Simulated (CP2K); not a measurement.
# Core excitations of carbon monoxide, part 2 of 2

Where do the core excitations of carbon monoxide lie (C K edge), and which settings decide that? Measured (NEXAFS, total electron yield, reported in First in-flight synchrotron X-ray absorption and photoemission study of carbon soot nanoparticles, pmc:5121651, 2016): C 1s → π* at 287.3 eV.

CP2K 2026.2; core excitations of carbon monoxide by linear-response TDDFT with core-valence separation.

So far. Step 6 (Another functional, C K edge): Against PBEh(45%) in aug-cc-pVTZ, the leading line moves by -11.04 eV, to 270.62 eV; the strength of C1's goes from 0.1626 to 0.0917. The next line of C1 over the strength cut lies 2.13 eV higher, against 6.10.

## (7) Another functional, C K edge

Level of this step: core excitations by linear-response TDDFT with core-valence separation, all-electron GAPW, PBEh(60%) (CP2K).

Changed: functional from PBEh(45%) to PBEh(60%).

File run.inp:

```
&GLOBAL
  PROJECT mol
  RUN_TYPE ENERGY
  PRINT_LEVEL LOW
  PREFERRED_DIAG_LIBRARY SCALAPACK
&END GLOBAL
&FORCE_EVAL
  &DFT
    BASIS_SET_FILE_NAME EMSL_BASIS_SETS
    POTENTIAL_FILE_NAME POTENTIAL
    AUTO_BASIS RI_XAS MEDIUM
    CHARGE 0
    &MGRID
      CUTOFF 300
      REL_CUTOFF 50
      NGRIDS 5
    &END MGRID
    &QS
      METHOD GAPW
    &END QS
    &POISSON
      PERIODIC NONE
      PSOLVER WAVELET
    &END POISSON
    &SCF
      SCF_GUESS ATOMIC
      EPS_SCF 1.0E-07
      MAX_SCF 60
    &END SCF
    &XC
      &XC_FUNCTIONAL
        &HYB_GGA_XC_PBEH
          _BETA 0.60
        &END HYB_GGA_XC_PBEH
      &END XC_FUNCTIONAL
      &HF
        FRACTION 0.6
        &MEMORY
          MAX_MEMORY 3600
        &END MEMORY
      &END HF
    &END XC
    &XAS_TDP
      &DONOR_STATES
        DEFINE_EXCITED BY_INDEX
        ATOM_LIST 1
        STATE_TYPES 1s
        N_SEARCH 2
        LOCALIZE
      &END DONOR_STATES
      TAMM_DANCOFF T
      N_EXCITED 30
      GRID C 150 200
      &KERNEL
        RI_REGION 3
        &XC_FUNCTIONAL
          &HYB_GGA_XC_PBEH
            _BETA 0.60
          &END HYB_GGA_XC_PBEH
        &END XC_FUNCTIONAL
        &EXACT_EXCHANGE
          FRACTION 0.6
        &END EXACT_EXCHANGE
      &END KERNEL
    &END XAS_TDP
    &LOCALIZE
    &END LOCALIZE
  &END DFT
  &SUBSYS
    &CELL
      ABC 10 10 10
      PERIODIC NONE
    &END CELL
    &TOPOLOGY
      &CENTER_COORDINATES
      &END CENTER_COORDINATES
    &END TOPOLOGY
    &COORD
      C     0.571377    0.000000    0.000000
      O    -0.571377   -0.000000   -0.000000
    &END COORD
    &KIND C
      BASIS_SET aug-cc-pVTZ
      POTENTIAL ALL
    &END KIND
    &KIND O
      BASIS_SET aug-cc-pVTZ
      POTENTIAL ALL
    &END KIND
  &END SUBSYS
&END FORCE_EVAL
```

On the command line:

```console
$ OMP_NUM_THREADS=2 cp2k.psmp -i run.inp -o run.out
```

Numbers of over 12 decimals in the logs are rounded to 6 here.

What it wrote:

```text
 [... SCF ...]
 Total energy:                                              -113.225155
 [...]
  # Start of calculations for donor state of type 1s for atom   1 of kind C
    The following localized MO(s) have been associated with the donor state(s)
    based on the overlap with the components of a minimal STO basis:
                                             Spin   MO index     overlap(sum)
                                                1          2          1.00434
    The next best overlap for spin 1 is 0.00000 for MO with index    1
    Mulliken population analysis retricted to the associated MO(s) yields:
                                                  Spin  MO index     charge
                                                     1         2      1.005
    Calculations done:
    First singlet XAS excitation energy (eV):                285.125260
  !===========================================================================!
  !     End of TDDFPT driven X-rays absorption spectroscopy calculations      !
  !===========================================================================!
 ENERGY| Total FORCE_EVAL ( QS ) energy [hartree]           -113.225155
```

Wall time 22 s (2 threads of Arm Neoverse V1, shared host); peak memory 1.1 GiB; 36 s of CPU time.

Against PBEh(45%) in aug-cc-pVTZ, the leading line moves by +3.46 eV, to 285.12 eV; the strength of C1's goes from 0.1626 to 0.1836. The next line of C1 over the strength cut lies 7.53 eV higher, against 6.10.

## (8) Another basis, C K edge

Changed: basis from aug-cc-pVTZ to 6-311G**.

File run.inp:

```
&GLOBAL
  PROJECT mol
  RUN_TYPE ENERGY
  PRINT_LEVEL LOW
  PREFERRED_DIAG_LIBRARY SCALAPACK
&END GLOBAL
&FORCE_EVAL
  &DFT
    BASIS_SET_FILE_NAME EMSL_BASIS_SETS
    POTENTIAL_FILE_NAME POTENTIAL
    AUTO_BASIS RI_XAS MEDIUM
    CHARGE 0
    &MGRID
      CUTOFF 300
      REL_CUTOFF 50
      NGRIDS 5
    &END MGRID
    &QS
      METHOD GAPW
    &END QS
    &POISSON
      PERIODIC NONE
      PSOLVER WAVELET
    &END POISSON
    &SCF
      SCF_GUESS ATOMIC
      EPS_SCF 1.0E-07
      MAX_SCF 60
    &END SCF
    &XC
      &XC_FUNCTIONAL
        &HYB_GGA_XC_PBEH
          _BETA 0.45
        &END HYB_GGA_XC_PBEH
      &END XC_FUNCTIONAL
      &HF
        FRACTION 0.45
        &MEMORY
          MAX_MEMORY 3600
        &END MEMORY
      &END HF
    &END XC
    &XAS_TDP
      &DONOR_STATES
        DEFINE_EXCITED BY_INDEX
        ATOM_LIST 1
        STATE_TYPES 1s
        N_SEARCH 2
        LOCALIZE
      &END DONOR_STATES
      TAMM_DANCOFF T
      N_EXCITED 30
      GRID C 150 200
      &KERNEL
        RI_REGION 3
        &XC_FUNCTIONAL
          &HYB_GGA_XC_PBEH
            _BETA 0.45
          &END HYB_GGA_XC_PBEH
        &END XC_FUNCTIONAL
        &EXACT_EXCHANGE
          FRACTION 0.45
        &END EXACT_EXCHANGE
      &END KERNEL
    &END XAS_TDP
    &LOCALIZE
    &END LOCALIZE
  &END DFT
  &SUBSYS
    &CELL
      ABC 10 10 10
      PERIODIC NONE
    &END CELL
    &TOPOLOGY
      &CENTER_COORDINATES
      &END CENTER_COORDINATES
    &END TOPOLOGY
    &COORD
      C     0.571377    0.000000    0.000000
      O    -0.571377   -0.000000   -0.000000
    &END COORD
    &KIND C
      BASIS_SET 6-311G**
      POTENTIAL ALL
    &END KIND
    &KIND O
      BASIS_SET 6-311G**
      POTENTIAL ALL
    &END KIND
  &END SUBSYS
&END FORCE_EVAL
```

What it wrote:

```text
 [... SCF ...]
 Total energy:                                              -113.212358
 [...]
  # Start of calculations for donor state of type 1s for atom   1 of kind C
    The following localized MO(s) have been associated with the donor state(s)
    based on the overlap with the components of a minimal STO basis:
                                             Spin   MO index     overlap(sum)
                                                1          2          1.00032
    The next best overlap for spin 1 is 0.00000 for MO with index    1
    Mulliken population analysis retricted to the associated MO(s) yields:
                                                  Spin  MO index     charge
                                                     1         2      1.001
    Calculations done:
    First singlet XAS excitation energy (eV):                281.653816
  !===========================================================================!
  !     End of TDDFPT driven X-rays absorption spectroscopy calculations      !
  !===========================================================================!
 ENERGY| Total FORCE_EVAL ( QS ) energy [hartree]           -113.212358
```

It took 12 s on 2 threads; peak memory 0.85 GiB.

Against PBEh(45%) in aug-cc-pVTZ, the leading line moves by -0.01 eV, to 281.65 eV. The next line of C1 over the strength cut lies 9.85 eV higher, against 6.10.

```
            atom  energy (eV)  states  strength, one atom
C1 (bonded to O)       281.65       2              0.1621
                       291.50       1              0.0053
                       295.06       2              0.0913
                       296.26       1              0.0268
```

## (9) Another basis, C K edge

Changed: basis from aug-cc-pVTZ to aug-pc-1.

File run.inp:

```
&GLOBAL
  PROJECT mol
  RUN_TYPE ENERGY
  PRINT_LEVEL LOW
  PREFERRED_DIAG_LIBRARY SCALAPACK
&END GLOBAL
&FORCE_EVAL
  &DFT
    BASIS_SET_FILE_NAME EMSL_BASIS_SETS
    POTENTIAL_FILE_NAME POTENTIAL
    AUTO_BASIS RI_XAS MEDIUM
    CHARGE 0
    &MGRID
      CUTOFF 300
      REL_CUTOFF 50
      NGRIDS 5
    &END MGRID
    &QS
      METHOD GAPW
    &END QS
    &POISSON
      PERIODIC NONE
      PSOLVER WAVELET
    &END POISSON
    &SCF
      SCF_GUESS ATOMIC
      EPS_SCF 1.0E-07
      MAX_SCF 60
    &END SCF
    &XC
      &XC_FUNCTIONAL
        &HYB_GGA_XC_PBEH
          _BETA 0.45
        &END HYB_GGA_XC_PBEH
      &END XC_FUNCTIONAL
      &HF
        FRACTION 0.45
        &MEMORY
          MAX_MEMORY 3600
        &END MEMORY
      &END HF
    &END XC
    &XAS_TDP
      &DONOR_STATES
        DEFINE_EXCITED BY_INDEX
        ATOM_LIST 1
        STATE_TYPES 1s
        N_SEARCH 2
        LOCALIZE
      &END DONOR_STATES
      TAMM_DANCOFF T
      N_EXCITED 30
      GRID C 150 200
      &KERNEL
        RI_REGION 3
        &XC_FUNCTIONAL
          &HYB_GGA_XC_PBEH
            _BETA 0.45
          &END HYB_GGA_XC_PBEH
        &END XC_FUNCTIONAL
        &EXACT_EXCHANGE
          FRACTION 0.45
        &END EXACT_EXCHANGE
      &END KERNEL
    &END XAS_TDP
    &LOCALIZE
    &END LOCALIZE
  &END DFT
  &SUBSYS
    &CELL
      ABC 10 10 10
      PERIODIC NONE
    &END CELL
    &TOPOLOGY
      &CENTER_COORDINATES
      &END CENTER_COORDINATES
    &END TOPOLOGY
    &COORD
      C     0.571377    0.000000    0.000000
      O    -0.571377   -0.000000   -0.000000
    &END COORD
    &KIND C
      BASIS_SET aug-pc-1
      POTENTIAL ALL
    &END KIND
    &KIND O
      BASIS_SET aug-pc-1
      POTENTIAL ALL
    &END KIND
  &END SUBSYS
&END FORCE_EVAL
```

What it wrote:

```text
 [... SCF ...]
 Total energy:                                              -113.167630
 [...]
  # Start of calculations for donor state of type 1s for atom   1 of kind C
    The following localized MO(s) have been associated with the donor state(s)
    based on the overlap with the components of a minimal STO basis:
                                             Spin   MO index     overlap(sum)
                                                1          2          1.00021
    The next best overlap for spin 1 is 0.00000 for MO with index    1
    Mulliken population analysis retricted to the associated MO(s) yields:
                                                  Spin  MO index     charge
                                                     1         2      1.001
    Calculations done:
    First singlet XAS excitation energy (eV):                281.749075
  !===========================================================================!
  !     End of TDDFPT driven X-rays absorption spectroscopy calculations      !
  !===========================================================================!
 ENERGY| Total FORCE_EVAL ( QS ) energy [hartree]           -113.167630
```

It took 16 s on 2 threads; peak memory 0.92 GiB.

Against PBEh(45%) in aug-cc-pVTZ, the leading line moves by +0.09 eV, to 281.75 eV.

```
            atom  energy (eV)  states  strength, one atom
C1 (bonded to O)       281.75       2              0.1657
                       287.85       1              0.0059
                       288.59       3              0.0125
                       292.58       1              0.0016
```

## (10) Full TDDFT, C K edge

Changed: the Tamm–Dancoff approximation dropped. The orbitals of the earlier run with this functional and basis are copied in, so most of the SCF is skipped.

File run.inp:

```
&GLOBAL
  PROJECT mol
  RUN_TYPE ENERGY
  PRINT_LEVEL LOW
  PREFERRED_DIAG_LIBRARY SCALAPACK
&END GLOBAL
&FORCE_EVAL
  &DFT
    BASIS_SET_FILE_NAME EMSL_BASIS_SETS
    POTENTIAL_FILE_NAME POTENTIAL
    AUTO_BASIS RI_XAS MEDIUM
    CHARGE 0
    &MGRID
      CUTOFF 300
      REL_CUTOFF 50
      NGRIDS 5
    &END MGRID
    &QS
      METHOD GAPW
    &END QS
    &POISSON
      PERIODIC NONE
      PSOLVER WAVELET
    &END POISSON
    &SCF
      SCF_GUESS RESTART
      EPS_SCF 1.0E-07
      MAX_SCF 60
    &END SCF
    &XC
      &XC_FUNCTIONAL
        &HYB_GGA_XC_PBEH
          _BETA 0.45
        &END HYB_GGA_XC_PBEH
      &END XC_FUNCTIONAL
      &HF
        FRACTION 0.45
        &MEMORY
          MAX_MEMORY 3600
        &END MEMORY
      &END HF
    &END XC
    &XAS_TDP
      &DONOR_STATES
        DEFINE_EXCITED BY_INDEX
        ATOM_LIST 1
        STATE_TYPES 1s
        N_SEARCH 2
        LOCALIZE
      &END DONOR_STATES
      TAMM_DANCOFF F
      N_EXCITED 30
      GRID C 150 200
      &KERNEL
        RI_REGION 3
        &XC_FUNCTIONAL
          &HYB_GGA_XC_PBEH
            _BETA 0.45
          &END HYB_GGA_XC_PBEH
        &END XC_FUNCTIONAL
        &EXACT_EXCHANGE
          FRACTION 0.45
        &END EXACT_EXCHANGE
      &END KERNEL
    &END XAS_TDP
    &LOCALIZE
    &END LOCALIZE
  &END DFT
  &SUBSYS
    &CELL
      ABC 10 10 10
      PERIODIC NONE
    &END CELL
    &TOPOLOGY
      &CENTER_COORDINATES
      &END CENTER_COORDINATES
    &END TOPOLOGY
    &COORD
      C     0.571377    0.000000    0.000000
      O    -0.571377   -0.000000   -0.000000
    &END COORD
    &KIND C
      BASIS_SET aug-cc-pVTZ
      POTENTIAL ALL
    &END KIND
    &KIND O
      BASIS_SET aug-cc-pVTZ
      POTENTIAL ALL
    &END KIND
  &END SUBSYS
&END FORCE_EVAL
```

What it wrote:

```text
 [... SCF ...]
 Total energy:                                              -113.224978
 [...]
  # Start of calculations for donor state of type 1s for atom   1 of kind C
    The following localized MO(s) have been associated with the donor state(s)
    based on the overlap with the components of a minimal STO basis:
                                             Spin   MO index     overlap(sum)
                                                1          2          1.00606
    The next best overlap for spin 1 is 0.00000 for MO with index    1
    Mulliken population analysis retricted to the associated MO(s) yields:
                                                  Spin  MO index     charge
                                                     1         2      1.007
    Calculations done:
    First singlet XAS excitation energy (eV):                281.654420
  !===========================================================================!
  !     End of TDDFPT driven X-rays absorption spectroscopy calculations      !
  !===========================================================================!
 ENERGY| Total FORCE_EVAL ( QS ) energy [hartree]           -113.224978
```

Wall time 9.7 s (2 threads); peak memory 1.1 GiB; 15 s of CPU time.

Against PBEh(45%) in aug-cc-pVTZ, the leading line moves by -0.01 eV, to 281.65 eV.

## (11) The C K edge level by level

```
           level  exact exchange (%)  C1 (eV)
             PBE                   0   270.62
            PBE0                  25   276.89
       PBEh(45%)                  45   281.66
       PBEh(60%)                  60   285.12
PBEh(45%) + GW2X                  45   289.18
```

Leading lines.

## (12) Against the measurement, C K edge

Computed minus measured (eV); the lines are matched by atom and order, which is our assignment:

```
                level  C 1s → π*, 287.3 eV
                  PBE               -16.68
                 PBE0               -10.41
            PBEh(45%)                -5.64
            PBEh(60%)                -2.18
     PBEh(45%) + GW2X                +1.88
  PBEh(45%), 6-311G**                -5.65
  PBEh(45%), aug-pc-1                -5.55
PBEh(45%), full TDDFT                -5.65
```

## (13) Outcome

```
C 1s ionisation energy, PBEh(45%) + GW2X  : C1 296.73 eV
C K edge, leading lines, PBEh(45%) + GW2X : C1 289.18 eV
```

What this shows: Against the measurement, PBEh(45%) + GW2X comes nearest (1.88 eV off). One molecule doesn't rank the functionals. At the C K edge the leading line of C1 moves from 270.6 eV (PBE) to 285.1 eV (PBEh(60%)); with GW2X it lies at 289.2 eV (PBEh(45%)). Lines are vertical, at one geometry, with no vibrational structure. GW2X ionisation energies and lines can be off by 1 to 2 eV either way, and a good line position may hide errors that cancel. These values hold no scalar relativity, about 0.1 eV for C 1s. Rydberg lines, and the discretised continuum above threshold, depend on the basis and the box.

[Banner, clock and machine lines of the logs are left out without a mark of their own.]

[Logs are printed without paths, hosts, clocks, repeated set-up lines and the standing remarks that a program may print on its own settings, such as how far it seeks lower states.]

[Hosts, paths, dates, database ids (printed as entryN), source tags and the programs' standing remarks are cut or masked in the printed files.]
